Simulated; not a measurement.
CdGa2Se4 (I-4): spin-orbit coupling beyond the local functionals. Symmetry: I-4, No. 82, tetragonal system. Conventional cell: a = 5.743 Å, b = 5.743 Å, c = 10.730 Å, α = 90.00°, β = 90.00°, γ = 90.00°. Nearest to Cd lie 4 Se at 2.62 Å. Nearest to Ga lie 4 Se at 2.41 Å. Ga has 4 Se at 2.41 Å nearest. Nearest to Se lie 2 Ga at 2.41 Å and 1 Cd at 2.62 Å. Farther neighbours and most contacts between anions are not listed. The calculation used DFT, HSE06 with spin-orbit coupling, plane waves, PAW; PAW set soft_1 (and 1 further level or step), with cutoff 420 eV, 4×4×4 k-mesh, PAW set soft 1 in one of its runs. The HSE06 is 2.46 eV. The HSE06+SOC is 2.31 eV. It took 2 runs, 6.4 min in all on 1 × NVIDIA H100 80GB HBM3 (shared by 6 runs) with 2 threads of AMD EPYC 7R13 (Zen 3), shared host (the runs of this entry). Spin-orbit coupling changes the gap by −0.15 eV and the least direct gap by −0.15 eV. The program's warnings: device shed. Geometry: measured cell, ions relaxed with LDA.

```xyz
7
Lattice="-2.8715 2.8715 5.3650 2.8715 -2.8715 5.3650 2.8715 2.8715 -5.3650" Properties=species:S:1:pos:R:3 pbc="T T T"
Cd    0.0000    0.0000    0.0000
Ga    0.0000    2.8715    2.6825
Ga    0.0000    0.0000    5.3650
Se    1.5736    1.4823    1.4884
Se   -1.3892    1.2979    3.8766
Se    1.2979    1.3892    6.8534
Se    4.2607    1.5736   -1.4884
```

[Paths, hosts, dates, memory and timing lines, banners, echoed tables and standing remarks are left out of the program output.]

[Logs are printed without paths, hosts, clocks, repeated set-up lines and the standing remarks that a program may print on its own settings, such as how far it seeks lower states.]

[Runs of the session that timed out or met a known fault of the program may be left out.]

[Cells called generated may have been cut or substituted from an entry of the Crystallography Open Database or the Materials Project.]

[Hosts, paths, dates, database ids (printed as entryN), source tags and the programs' standing remarks are cut or masked in the printed files.]
